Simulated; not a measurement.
# O_i (void) in GaN (P6_3mc), charge −2

Aim: the structure, spin and electronic states of O_i (void) in GaN (P6_3mc) with charge −2. The model is a cell of 72 host atoms with 1 O put in.

Main program and level: unnamed code; plane-wave PAW DFT, r2SCAN; relaxation and single points of a defect supercell at fixed charge in a uniform background.

## 1. The structure

The cell holds 73 atoms: 36 Ga, 36 N and 1 O. Its edges and angles: a = 9.550 Å, b = 9.550 Å, c = 10.368 Å, α = 90.0°, β = 90.0°, γ = 120.0°. It derives from GaN (space group P6_3mc). Nearest the centre at fractional (0.667, 0.667, 0.094): O73 at 0.00 Å, N68 at 2.08 Å, Ga70 at 2.08 Å, N60 at 2.08 Å, Ga62 at 2.08 Å, N36 at 2.08 Å, Ga38 at 2.08 Å, N71 at 2.45 Å. The cell carries charge −2.

As a file:

```xyz
73
Lattice="9.5498 0.0000 0.0000 -4.7749 8.2704 0.0000 0.0000 0.0000 10.3677" Properties=species:S:1:pos:R:3 pbc="T T T"
Ga    1.5916    0.9189    2.5873
Ga    0.0000    1.8379    5.1792
N     1.5916    0.9189    4.5405
N     0.0000    1.8379    1.9486
Ga    1.5916    0.9189    7.7711
Ga    0.0000    1.8379   10.3630
N     1.5916    0.9189    9.7243
N     0.0000    1.8379    7.1324
Ga    0.0000    3.6757    2.5873
Ga   -1.5916    4.5947    5.1792
N     0.0000    3.6757    4.5405
N    -1.5916    4.5947    1.9486
Ga    0.0000    3.6757    7.7711
Ga   -1.5916    4.5947   10.3630
N     0.0000    3.6757    9.7243
N    -1.5916    4.5947    7.1324
Ga   -1.5916    6.4325    2.5873
Ga   -3.1833    7.3515    5.1792
N    -1.5916    6.4325    4.5405
N    -3.1833    7.3515    1.9486
Ga   -1.5916    6.4325    7.7711
Ga   -3.1833    7.3515   10.3630
N    -1.5916    6.4325    9.7243
N    -3.1833    7.3515    7.1324
Ga    4.7749    0.9189    2.5873
Ga    3.1833    1.8379    5.1792
N     4.7749    0.9189    4.5405
N     3.1833    1.8379    1.9486
Ga    4.7749    0.9189    7.7711
Ga    3.1833    1.8379   10.3630
N     4.7749    0.9189    9.7243
N     3.1833    1.8379    7.1324
Ga    3.1833    3.6757    2.5873
Ga    1.5916    4.5947    5.1792
N     3.1833    3.6757    4.5405
N     1.5916    4.5947    1.9486
Ga    3.1833    3.6757    7.7711
Ga    1.5916    4.5947   10.3630
N     3.1833    3.6757    9.7243
N     1.5916    4.5947    7.1324
Ga    1.5916    6.4325    2.5873
Ga    0.0000    7.3515    5.1792
N     1.5916    6.4325    4.5405
N     0.0000    7.3515    1.9486
Ga    1.5916    6.4325    7.7711
Ga    0.0000    7.3515   10.3630
N     1.5916    6.4325    9.7243
N     0.0000    7.3515    7.1324
Ga    7.9582    0.9189    2.5873
Ga    6.3665    1.8379    5.1792
N     7.9582    0.9189    4.5405
N     6.3665    1.8379    1.9486
Ga    7.9582    0.9189    7.7711
Ga    6.3665    1.8379   10.3630
N     7.9582    0.9189    9.7243
N     6.3665    1.8379    7.1324
Ga    6.3665    3.6757    2.5873
Ga    4.7749    4.5947    5.1792
N     6.3665    3.6757    4.5405
N     4.7749    4.5947    1.9486
Ga    6.3665    3.6757    7.7711
Ga    4.7749    4.5947   10.3630
N     6.3665    3.6757    9.7243
N     4.7749    4.5947    7.1324
Ga    4.7749    6.4325    2.5873
Ga    3.1833    7.3515    5.1792
N     4.7749    6.4325    4.5405
N     3.1833    7.3515    1.9486
Ga    4.7749    6.4325    7.7711
Ga    3.1833    7.3515   10.3630
N     4.7749    6.4325    9.7243
N     3.1833    7.3515    7.1324
O     3.1833    5.5136    0.9720
```

Screening for the image-charge correction: ε∞ = (5.83, 5.83, 6.02), ε0 = (10.10, 10.10, 11.19), computed on the host (DFPT, PBEsol, on the r2SCAN cell), and a cell off the functional's own equilibrium shifts the ionic part.

The cell's shortest repeat is 9.5 Å.

## 2. Relaxation, r2SCAN

Each atom starts 0.05 Å or so off its site in a random direction: a symmetric start keeps its symmetry, and would miss off-centre moves and Jahn–Teller distortions. Forces are taken at one point at (¼, ¼, ¼). The cell holds 2 electrons more than the neutral one, with a uniform background that keeps it neutral on the whole.

qm2.relax/input.yaml reads:

```yaml
crystal:
  lattice:
    - [9.54981763, 0.0, 0.0]
    - [-4.77490882, 8.27038467, 0.0]
    - [0.0, 0.0, 10.36766323]
  atoms:
    - { symbol: Ga, position: [0.22222222, 0.11111111, 0.24955312] }
    - { symbol: Ga, position: [0.11111111, 0.22222222, 0.49955312] }
    - { symbol: "N", position: [0.22222222, 0.11111111, 0.43794688] }
    - { symbol: "N", position: [0.11111111, 0.22222222, 0.18794688] }
    - { symbol: Ga, position: [0.22222222, 0.11111111, 0.74955312] }
    - { symbol: Ga, position: [0.11111111, 0.22222222, 0.99955312] }
    - { symbol: "N", position: [0.22222222, 0.11111111, 0.93794688] }
    - { symbol: "N", position: [0.11111111, 0.22222222, 0.68794688] }
    - { symbol: Ga, position: [0.22222222, 0.44444444, 0.24955312] }
    - { symbol: Ga, position: [0.11111111, 0.55555556, 0.49955312] }
    - { symbol: "N", position: [0.22222222, 0.44444444, 0.43794688] }
    - { symbol: "N", position: [0.11111111, 0.55555556, 0.18794688] }
    - { symbol: Ga, position: [0.22222222, 0.44444444, 0.74955312] }
    - { symbol: Ga, position: [0.11111111, 0.55555556, 0.99955312] }
    - { symbol: "N", position: [0.22222222, 0.44444444, 0.93794688] }
    - { symbol: "N", position: [0.11111111, 0.55555556, 0.68794688] }
    - { symbol: Ga, position: [0.22222222, 0.77777778, 0.24955312] }
    - { symbol: Ga, position: [0.11111111, 0.88888889, 0.49955312] }
    - { symbol: "N", position: [0.22222222, 0.77777778, 0.43794688] }
    - { symbol: "N", position: [0.11111111, 0.88888889, 0.18794688] }
    - { symbol: Ga, position: [0.22222222, 0.77777778, 0.74955312] }
    - { symbol: Ga, position: [0.11111111, 0.88888889, 0.99955312] }
    - { symbol: "N", position: [0.22222222, 0.77777778, 0.93794688] }
    - { symbol: "N", position: [0.11111111, 0.88888889, 0.68794688] }
    - { symbol: Ga, position: [0.55555556, 0.11111111, 0.24955312] }
    - { symbol: Ga, position: [0.44444444, 0.22222222, 0.49955312] }
    - { symbol: "N", position: [0.55555556, 0.11111111, 0.43794688] }
    - { symbol: "N", position: [0.44444444, 0.22222222, 0.18794688] }
    - { symbol: Ga, position: [0.55555556, 0.11111111, 0.74955312] }
    - { symbol: Ga, position: [0.44444444, 0.22222222, 0.99955312] }
    - { symbol: "N", position: [0.55555556, 0.11111111, 0.93794688] }
    - { symbol: "N", position: [0.44444444, 0.22222222, 0.68794688] }
    - { symbol: Ga, position: [0.55555556, 0.44444444, 0.24955312] }
    - { symbol: Ga, position: [0.44444444, 0.55555556, 0.49955312] }
    - { symbol: "N", position: [0.55555556, 0.44444444, 0.43794688] }
    - { symbol: "N", position: [0.44444444, 0.55555556, 0.18794688] }
    - { symbol: Ga, position: [0.55555556, 0.44444444, 0.74955312] }
    - { symbol: Ga, position: [0.44444444, 0.55555556, 0.99955312] }
    - { symbol: "N", position: [0.55555556, 0.44444444, 0.93794688] }
    - { symbol: "N", position: [0.44444444, 0.55555556, 0.68794688] }
    - { symbol: Ga, position: [0.55555556, 0.77777778, 0.24955312] }
    - { symbol: Ga, position: [0.44444444, 0.88888889, 0.49955312] }
    - { symbol: "N", position: [0.55555556, 0.77777778, 0.43794688] }
    - { symbol: "N", position: [0.44444444, 0.88888889, 0.18794688] }
    - { symbol: Ga, position: [0.55555556, 0.77777778, 0.74955312] }
    - { symbol: Ga, position: [0.44444444, 0.88888889, 0.99955312] }
    - { symbol: "N", position: [0.55555556, 0.77777778, 0.93794688] }
    - { symbol: "N", position: [0.44444444, 0.88888889, 0.68794688] }
    - { symbol: Ga, position: [0.88888889, 0.11111111, 0.24955312] }
    - { symbol: Ga, position: [0.77777778, 0.22222222, 0.49955312] }
    - { symbol: "N", position: [0.88888889, 0.11111111, 0.43794688] }
    - { symbol: "N", position: [0.77777778, 0.22222222, 0.18794688] }
    - { symbol: Ga, position: [0.88888889, 0.11111111, 0.74955312] }
    - { symbol: Ga, position: [0.77777778, 0.22222222, 0.99955312] }
    - { symbol: "N", position: [0.88888889, 0.11111111, 0.93794688] }
    - { symbol: "N", position: [0.77777778, 0.22222222, 0.68794688] }
    - { symbol: Ga, position: [0.88888889, 0.44444444, 0.24955312] }
    - { symbol: Ga, position: [0.77777778, 0.55555556, 0.49955312] }
    - { symbol: "N", position: [0.88888889, 0.44444444, 0.43794688] }
    - { symbol: "N", position: [0.77777778, 0.55555556, 0.18794688] }
    - { symbol: Ga, position: [0.88888889, 0.44444444, 0.74955312] }
    - { symbol: Ga, position: [0.77777778, 0.55555556, 0.99955312] }
    - { symbol: "N", position: [0.88888889, 0.44444444, 0.93794688] }
    - { symbol: "N", position: [0.77777778, 0.55555556, 0.68794688] }
    - { symbol: Ga, position: [0.88888889, 0.77777778, 0.24955312] }
    - { symbol: Ga, position: [0.77777778, 0.88888889, 0.49955312] }
    - { symbol: "N", position: [0.88888889, 0.77777778, 0.43794688] }
    - { symbol: "N", position: [0.77777778, 0.88888889, 0.18794688] }
    - { symbol: Ga, position: [0.88888889, 0.77777778, 0.74955312] }
    - { symbol: Ga, position: [0.77777778, 0.88888889, 0.99955312] }
    - { symbol: "N", position: [0.88888889, 0.77777778, 0.93794688] }
    - { symbol: "N", position: [0.77777778, 0.88888889, 0.68794688] }
    - { symbol: O, position: [0.666667, 0.666667, 0.09375] }
  host:
    repeats: [3, 3, 2]
    atoms:
      - { symbol: Ga, position: [0.66666667, 0.33333333, 0.49910624] }
      - { symbol: Ga, position: [0.33333333, 0.66666667, 0.99910624] }
      - { symbol: "N", position: [0.66666667, 0.33333333, 0.87589376] }
      - { symbol: "N", position: [0.33333333, 0.66666667, 0.37589376] }
total_charge: -2
basis:
  ecutwfc: 500
  xc_grid: 2
hamiltonian:
  xc: r2scan
  pseudopotentials: { kind: paw, paw: { folder: soft_1 } }
kpoints:
  mp_grid: { grid: [1, 1, 1], shift: [0.25, 0.25, 0.25] }
scf:
  occupations: { method: fixed }
  max_iter: 100
output:
  forces: true
  charged_corrections:
    epsilon: [5.83, 5.83, 6.02]
    static_epsilon: [10.1, 10.1, 11.19]
    defect_position: [0.666667, 0.666667, 0.09375]
relax:
  f_tol: 0.02
  max_steps: 80
  random_displacement: { amplitude: 0.05, seed: 8390 }
checkpoint:
  write: "../qm2.relax.run"
  compress: false
  write_wavefunctions: true
  write_every: 100000
```

On the command line:

```sh
$ dft run input.yaml --threads 4 --pin off --max-ram 15073MiB --backend cpu --events-out ev --progress --plain --runs-dir out
```

Numbers of over 12 decimals in the logs are rounded to 6 here.

What it wrote:

```text
[... repeated set-up lines and file paths are left out, and long positions are rounded to six places ...]
Engine: dft, aarch64-unknown-linux-gnu
Pseudopotentials: kind: paw
Pseudopotential: Ga, paw, valence charge 13, recommended cutoff 500 eV (meta_gga), soft_1/Ga.paw
Pseudopotential: N, paw, valence charge 5, recommended cutoff 500 eV (meta_gga), soft_1/N.paw
Pseudopotential: O, paw, valence charge 6, recommended cutoff 500 eV (meta_gga), soft_1/O.paw
Functional definition: r2SCAN
  parameter k0 = 0.174
  parameter k1 = 0.065
  parameter a1 = 4.9479
  exchange = r2scan_x(k0 = k0, k1 = k1, a1 = a1)
  correlation = r2scan_c
Crystal: 73 atoms, lattice volume = 818.845 Å³
Basis set: ecut = 500 eV, 20899 PW (Γ), exchange–correlation on 144×144×160 points (8 copies of the dense FFT grid, shifted against one another)
Bands: 401, of which v1, the nominal top of the filled ones, is band 328 counted from 1 (327 counted from 0)
Symmetry: 1 space group operations
k-points: 1
Non-local potential: Ga, projectors of the file, l = 0: 2, l = 1: 2, l = 2: 3, l = 3: 1
Non-local potential: N, projectors of the file, l = 0: 2, l = 1: 2, l = 2: 1
Non-local potential: O, projectors of the file, l = 0: 2, l = 1: 2, l = 2: 1
PAW form: soft (Blöchl's): semilocal exchange-correlation on the pseudo side does not see the compensation charge
PAW frozen core: Ga, regenerated for the run's functional (the file was generated under x = pbe(κ = 0.804, μ = 0.219515), c = pbe(β = 0.066725))
PAW frozen core: N, regenerated for the run's functional (the file was generated under x = pbe(κ = 0.804, μ = 0.219515), c = pbe(β = 0.066725))
PAW frozen core: O, regenerated for the run's functional (the file was generated under x = pbe(κ = 0.804, μ = 0.219515), c = pbe(β = 0.066725))
PAW one-centre angular grid: Ga, 590 points (default); XC on 160 Gauss nodes
PAW one-centre angular grid: N, 302 points (default); XC on 160 Gauss nodes
PAW one-centre angular grid: O, 302 points (default); XC on 160 Gauss nodes
Initial density: superposition of atomic densities (chi_scale 0.1, normalization cell, long waves kept (reshape's long-wave potential 0.46 eV rms))
Initial wavefunctions: pseudopotential atomic-orbital guess
Functional: x = r2scan, c = r2scan; τ floored in thin density (d = 2e-4 eV/Å³)
SCF iter   1: F=—  HF=-150901.427043 eV  |F-HF|=—  |Δ(HF+E_count)|=         —  Δρ=1.12e-1  dr2=9.70e1  dr2_τ=1.08e1  ethr=3.10e-3  ⟨swp⟩=4.0  Hψ=1058  notcnv=0  defer=69
preconditioner: auto → Resta (q_TF=auto, 2.629 Å⁻¹)  ε∞=4.6  [insulator: Δε(μ)=0.137 eV  Ē_g=17.581 eV  n_scr=236 (ndim 8)  ℏωp=33.2 eV  f_vac=0.000  ε∞_Penn≈4.6]
SCF iter   2: F=—  HF=-150887.371175 eV  |F-HF|=—  |Δ(HF+E_count)|=    1.41e1  Δρ=5.91e-2  dr2=1.99e1  dr2_τ=2.46e0  ethr=3.10e-3  ⟨swp⟩=3.0  Hψ=778  notcnv=0  defer=70
SCF iter   3: F=—  HF=-150887.270150 eV  |F-HF|=—  |Δ(HF+E_count)|=   1.01e-1  Δρ=2.95e-2  dr2=4.35e0  dr2_τ=4.61e-1  ethr=3.03e-3  ⟨swp⟩=3.0  Hψ=775  notcnv=0  defer=67
SCF iter   4: F=—  HF=-150887.471087 eV  |F-HF|=—  |Δ(HF+E_count)|=   2.01e-1  Δρ=9.19e-3  dr2=7.25e-1  dr2_τ=7.37e-2  ethr=6.64e-4  ⟨swp⟩=2.0  Hψ=769  notcnv=0  defer=70
SCF iter   5: F=—  HF=-150887.445290 eV  |F-HF|=—  |Δ(HF+E_count)|=   2.58e-2  Δρ=2.98e-3  dr2=6.24e-2  dr2_τ=3.70e-3  ethr=1.10e-4  ⟨swp⟩=2.0  Hψ=768  notcnv=0  defer=71
SCF iter   6: F=—  HF=-150887.465204 eV  |F-HF|=—  |Δ(HF+E_count)|=   1.99e-2  Δρ=1.48e-3  dr2=1.87e-2  dr2_τ=9.19e-4  ethr=9.51e-6  ⟨swp⟩=3.0  Hψ=669  notcnv=0  defer=71
SCF iter   7: F=—  HF=-150887.460152 eV  |F-HF|=—  |Δ(HF+E_count)|=   5.05e-3  Δρ=6.67e-4  dr2=5.74e-3  dr2_τ=1.98e-4  ethr=2.85e-6  ⟨swp⟩=2.0  Hψ=743  notcnv=0  defer=71
SCF iter   8: F=—  HF=-150887.459921 eV  |F-HF|=—  |Δ(HF+E_count)|=   2.31e-4  Δρ=1.26e-4  dr2=1.96e-4  dr2_τ=4.64e-6  ethr=8.74e-7  ⟨swp⟩=2.0  Hψ=662  notcnv=0  defer=67
SCF iter   9: F=—  HF=-150887.459961 eV  |F-HF|=—  |Δ(HF+E_count)|=   3.96e-5  Δρ=5.46e-5  dr2=2.47e-5  dr2_τ=2.90e-6  ethr=2.99e-8  ⟨swp⟩=3.0  Hψ=665  notcnv=0  defer=68
SCF iter  10: F=-150887.459957 eV  HF=-150887.459958 eV  |F-HF|=8.32e-7  |Δ(HF+E_count)|=   2.59e-6  Δρ=1.60e-5  dr2=2.00e-6  dr2_τ=2.59e-7  ethr=1.52e-9  ⟨swp⟩=4.0  Hψ=1226  notcnv=0
SCF 1 converged in 10 iterations: F = -150887.459957 eV  dr2 = 2.00e-6
  greatest PAW one-centre occupation: 0.996 electrons in one spin orbital (limit 2), on the Ga atom at site 61 (counted from 0), in its partial waves of l = 2
relax step   1: F+E_penalty+E_count = -150887.45995733 eV  Δ(F+E_penalty+E_count) = +0.000e0 eV  max|allowed force component| = 5.208e0 eV/Å  Δτ_max = 0.0000 Å  (10 SCF iters, dr2 threshold 1.00e-5 eV, accepted)
[...]
relax step   2: F+E_penalty+E_count = -150892.04429943 eV  Δ(F+E_penalty+E_count) = -4.584e0 eV  max|allowed force component| = 1.875e0 eV/Å  Δτ_max = 0.1840 Å  (7 SCF iters, dr2 threshold 1.00e-4 eV, accepted)
relax step   3: F+E_penalty+E_count = -150892.80972015 eV  Δ(F+E_penalty+E_count) = -7.654e-1 eV  max|allowed force component| = 1.290e0 eV/Å  Δτ_max = 0.1033 Å  (6 SCF iters, dr2 threshold 1.00e-4 eV, accepted)
relax step   4: F+E_penalty+E_count = -150892.93147570 eV  Δ(F+E_penalty+E_count) = -1.218e-1 eV  max|allowed force component| = 6.590e-1 eV/Å  Δτ_max = 0.2000 Å  (6 SCF iters, dr2 threshold 1.00e-4 eV, accepted)
relax step   5: F+E_penalty+E_count = -150892.91337932 eV  Δ(F+E_penalty+E_count) = +1.810e-2 eV  max|allowed force component| = 4.703e-1 eV/Å  Δτ_max = 0.1241 Å  (5 SCF iters, dr2 threshold 1.00e-4 eV, rejected (line search))
relax step   6: F+E_penalty+E_count = -150892.98308821 eV  Δ(F+E_penalty+E_count) = -5.161e-2 eV  max|allowed force component| = 1.520e-1 eV/Å  Δτ_max = 0.0616 Å  (9 SCF iters, accepted)
relax step   7: F+E_penalty+E_count = -150892.99009120 eV  Δ(F+E_penalty+E_count) = -7.003e-3 eV  max|allowed force component| = 2.240e-2 eV/Å  Δτ_max = 0.0324 Å  (6 SCF iters, dr2 threshold 1.44e-6 eV, accepted)
relax step   8: F+E_penalty+E_count = -150892.98974368 eV  Δ(F+E_penalty+E_count) = +3.475e-4 eV  max|allowed force component| = 2.161e-2 eV/Å  Δτ_max = 0.0046 Å  (6 SCF iters, rejected (line search))
[...]
relax step   9: F+E_penalty+E_count = -150892.99020580 eV  Δ(F+E_penalty+E_count) = -1.146e-4 eV  max|allowed force component| = 8.447e-3 eV/Å  Δτ_max = 0.0022 Å  (6 SCF iters, accepted)
NSCF: frozen V_eff on 1 k-points
the band table was solved once a step of the walk had ended and its energy, with any forces and stress, was formed, with the checks that follow a solve (1488 applications of the Hamiltonian). They found nothing against the state; [...]
iter 1 solved again at ethr=1.97e-12 eV; its pass at ethr=3.10e-3 eV (dr2=1.29e-8 eV) is discarded
SCF iter   1: F=—  HF=-150892.990206 eV  |F-HF|=—  |Δ(HF+E_count)|=         —  Δρ=1.63e-6  dr2=1.29e-8  dr2_τ=9.08e-10  ethr=1.97e-12  ⟨swp⟩=2.0  Hψ=1444  notcnv=0
SCF iter   2: F=-150892.990206 eV  HF=-150892.990206 eV  |F-HF|=6.37e-9  |Δ(HF+E_count)|=   9.40e-9  Δρ=9.62e-7  dr2=4.38e-9  dr2_τ=1.66e-10  ethr=1.96e-12  ⟨swp⟩=3.0  Hψ=1055  notcnv=0
SCF 10 converged in 2 iterations: F = -150892.990206 eV  dr2 = 4.38e-9
NSCF: frozen V_eff on 1 k-points
the band table was solved once a step of the walk had ended and its energy, with any forces and stress, was formed, with the checks that follow a solve (1118 applications of the Hamiltonian). They found nothing against the state; [...]
SCF converged after 2 iterations
Free energy (F): -150892.990206 eV
Harris-Foulkes:  -150892.990206 eV  (|F-HF|=6.37e-9)
Internal energy: -150892.990206 eV  (E = F + TS)
E sigma→0 (E₀):  -150892.990206 eV
Fermi energy:    10.295877 eV
--- Per-component energies (eV) ---
  E_band       = -454.975458
  E_kinetic    = 8873.727388
  E_local      = -51286.783852  (includes V_loc(G=0)·N_el)
  E_nonlocal   = -1849.148285
  E_hartree    = 32518.391156
  E_xc         = -4267.904180
  E_vxc        = -5179.920277  (∫ρ·V_xc dr)
  E_paw        = -77264.031264  (= ΣΔE_a)
  E_vpaw       = -16332.659158  (= ΣTr[D̂ρ^β])
  E_aug_tail   = 0.001256  (compensation charges beyond the density's cutoff)
  E_vtau       = 283.025754  (kinetic-family band-sum trace: ∫τ·v_τ [+ j·A + Jᵃ·Aᵃ] dr)
  E_ewald      = -57592.635799
  E_core_change = -24.606626  (= ΣΔE_core)
  E_smearing   = -0.000000  (= −TS)
  E_closure    = 0.000000  (closes the sum)
  E_deformation_potential = -36.427814  (in the stress; not in F)
  Σ components = -150892.990206   (vs F -150892.990206, Δ=0.00e0)
--- Forces (eV/Å), atoms counted from 1 ---
  atom   1  Ga    -0.00018399     0.00078767    -0.00089970
  atom   2  Ga    -0.00030199     0.00001063     0.00074875
  [... 33 atoms left out ...]
  atom  36  N      0.00758923     0.00508424    -0.00284784
  [... 1 atom left out ...]
  atom  38  Ga     0.00427025     0.00167251     0.00221526
  [... 2 atoms left out ...]
  atom  41  Ga     0.00131259     0.00060819    -0.00314815
  [... 18 atoms left out ...]
  atom  60  N     -0.00844778     0.00490091    -0.00346601
  [... 1 atom left out ...]
  atom  62  Ga    -0.00334652     0.00076829     0.00166904
  [... 2 atoms left out ...]
  atom  65  Ga    -0.00273661    -0.00016927    -0.00372192
  [... 2 atoms left out ...]
  atom  68  N     -0.00041321    -0.00298168     0.00069924
  [... 1 atom left out ...]
  atom  70  Ga    -0.00041750    -0.00232210     0.00150505
  atom  71  N     -0.00306298    -0.00170568     0.00002652
  [... 1 atom left out ...]
  atom  73  O      0.00226494    -0.00590992    -0.00403083
  max |Σ_I F_I| component: 4.65e-3 eV/Å
--- Charged-cell corrections in eV (Makov–Payne, q = -2.000 e, ε = [10.100, 10.100, 11.190]) ---
  F (periodic)     = -150892.990206  (uncorrected; the corrections below are reported, never added to it)
  E_corr1          = +0.839508  (monopole, q²α_M/2ε̄L, of the cell on which ε is isotropic)
  F Makov-Payne    = -150892.150698  (F + E_corr1; no measured alignment; for a localised charge, not one spread in a band: unchecked)
  no potential alignment in this run, which stands beside a crystal: run the host's input off dft write-host-input, and read the two finished runs by dft place-levels (neither reads a slab, a wire or a sheet, whose cell leaves a vacuum)
--- Band table (eV) ---
  k-point 0: bands = ["-9.0740", "-7.1039", "-6.9285", "-6.8399", [... 393 left out ...] "18.8638", "19.0025", "19.0875", "19.1909"]
--- Relaxed structure (9 steps of the walk, 7 accepted, 0 SCFs on fresh bases) ---
  F+E_penalty+E_count = -150892.99020580 eV   max|allowed force component| = 8.447e-3 eV/Å
  atoms:
    - { symbol: Ga, position: [0.221437, 0.111775, 0.246841] }
    - { symbol: Ga, position: [0.110682, 0.222487, 0.503636] }
    [... 33 atoms left out ...]
    - { symbol: N, position: [0.427179, 0.547226, 0.199681] }
    [... 1 atom left out ...]
    - { symbol: Ga, position: [0.457533, 0.562740, 1.002606] }
    [... 2 atoms left out ...]
    - { symbol: Ga, position: [0.558002, 0.775011, 0.245413] }
    [... 18 atoms left out ...]
    - { symbol: N, position: [0.785893, 0.547447, 0.199064] }
    [... 1 atom left out ...]
    - { symbol: Ga, position: [0.770507, 0.562831, 1.001996] }
    [... 2 atoms left out ...]
    - { symbol: Ga, position: [0.882351, 0.774888, 0.245034] }
    [... 2 atoms left out ...]
    - { symbol: N, position: [0.785746, 0.905866, 0.199658] }
    [... 1 atom left out ...]
    - { symbol: Ga, position: [0.770360, 0.875606, 1.002596] }
    - { symbol: N, position: [0.902786, 0.785489, 0.925630] }
    [... 1 atom left out ...]
    - { symbol: O, position: [0.666274, 0.666899, 0.074142] }
```

Wall time 5.6 min (4 threads of Arm Neoverse V1, shared host); peak memory 2.8 GiB; 22 min of CPU time.

(Continued in part 2 of 2.)

[Logs are printed without paths, hosts, clocks, repeated set-up lines and the standing remarks that a program may print on its own settings, such as how far it seeks lower states.]

[Hosts, paths, dates, database ids (printed as entryN), source tags and the programs' standing remarks are cut or masked in the printed files.]

[A defect's name tells the site on which it was built; relaxed atoms can leave that site.]

[For some hosts the program warned that the k-mesh of the response run may be too coarse for force constants and the static dielectric constant; such warnings are not shown here.]
